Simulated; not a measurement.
# Settings and their price: glassy 58SiO2-42ZnO (mol %) (67 atoms)

Density of this cell: 3.19 g/cm³. The cell holds 67 atoms: 15 Si, 11 Zn and 41 O. Cell: a = 9.780 Å, b = 9.780 Å, c = 9.780 Å, α = 90.0°, β = 90.0°, γ = 90.0°. 67 atoms (15 Si, 11 Zn, 41 O) placed at random at 3.12 g/cm³, melted at 4000 K for 10 ps at fixed volume with the Morse and Coulomb pair potential with partial charges (Pedone, Malavasi, Menziani, Cormack and Segre, J. Phys. Chem. B 110, 11780 (2006)). Quenched from 4000 K to 300 K at 500 K/ps and fixed volume, held 10 ps at zero pressure.

Geometry: as built.

Reference run: Kohn-Sham DFT, PBE, PAW (set soft_2), plane waves, cutoff 420 eV, Γ point, fixed occupations.

- r.m.s. force component: 1.392 eV/Å
- pressure: 4.551 GPa
- gap (highest filled to lowest empty level): 2.331 eV
- SCF cycles: 10
- time: 2.8 min on 4 threads of Arm Neoverse V2, shared host

Variants, in no order:
A. k-mesh 2×2×2
B. own harder PAW set (930 eV)
C. functional revPBE
D. charge +1 (smearing 0.025 eV, spin polarised)
E. dispersion D4

Q: Order the variants from the smallest to the largest r.m.s. change of the forces.

B, A, E, C, D.

| variant | Δ force, r.m.s. (meV/Å) | share of r.m.s. force (%) |
| --- | --- | --- |
| B. own harder PAW set (930 eV) | 5.24 | 0.376 |
| A. k-mesh 2×2×2 | 8.69 | 0.624 |
| E. dispersion D4 | 23.9 | 1.71 |
| C. functional revPBE | 43.7 | 3.14 |
| D. charge +1 (smearing 0.025 eV, spin polarised) | 177 | 12.7 |

[Hosts, paths, dates, database ids (printed as entryN), source tags and the programs' standing remarks are cut or masked in the printed files.]
